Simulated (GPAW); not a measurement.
An input for GPAW 26.7.0 (SiC (Moissanite)):

```python
import json
import numpy as np
from gpaw.mpi import world
from gpaw.response.g0w0 import G0W0

gw = G0W0('full.gpw',
    filename='gw',
    kpts=[0, 14, 21],
    bands=(6, 10),
    ecut=90,
    nbands=80,
    integrate_gamma='WS',
    ppa=True,
    xc='rALDA',
    fxc_mode='GWG')
gw.calculate()
res = {mode: {k: v for k, v in r.items() if k != 'sigma_eskwn'}
       for mode, r in gw.all_results.items()}

if world.rank == 0:
    with open('result.json', 'w') as f:
        json.dump(res, f, default=lambda x: x.tolist())
```

```sh
mpirun -n 4 gpaw python run.py
```

The stored states that it reads are on a 6×6×4 mesh. The structure is hexagonal, space group P6_3mc (No. 186). The conventional cell has a = 3.076 Å, b = 3.076 Å, c = 5.048 Å, α = 90.00°, β = 90.00°, γ = 120.00°. Si has 4 C at 1.87 to 1.94 Å nearest. Nearest to C lie 4 Si at 1.87 to 1.94 Å. Farther neighbours are not listed.

Q: How long will it take on 4 MPI ranks of Intel Xeon Platinum 8559C (Emerald Rapids), shared host, and how much memory?

It took 2.1 min; on shared hardware allow 64 s to 4.3 min. Peak host memory was 2.1 GiB.

The screening grows as filled bands × empty bands × pairs of k points, times the square of the screening basis for the matrix.

[Paths, hosts, dates, memory and timing lines, banners, echoed tables and standing remarks are left out of the program output.]

[Logs are printed without paths, hosts, clocks, repeated set-up lines and the standing remarks that a program may print on its own settings, such as how far it seeks lower states.]

[Runs of the session that timed out or met a known fault of the program may be left out.]

[Hosts, paths, dates, database ids (printed as entryN), source tags and the programs' standing remarks are cut or masked in the printed files.]
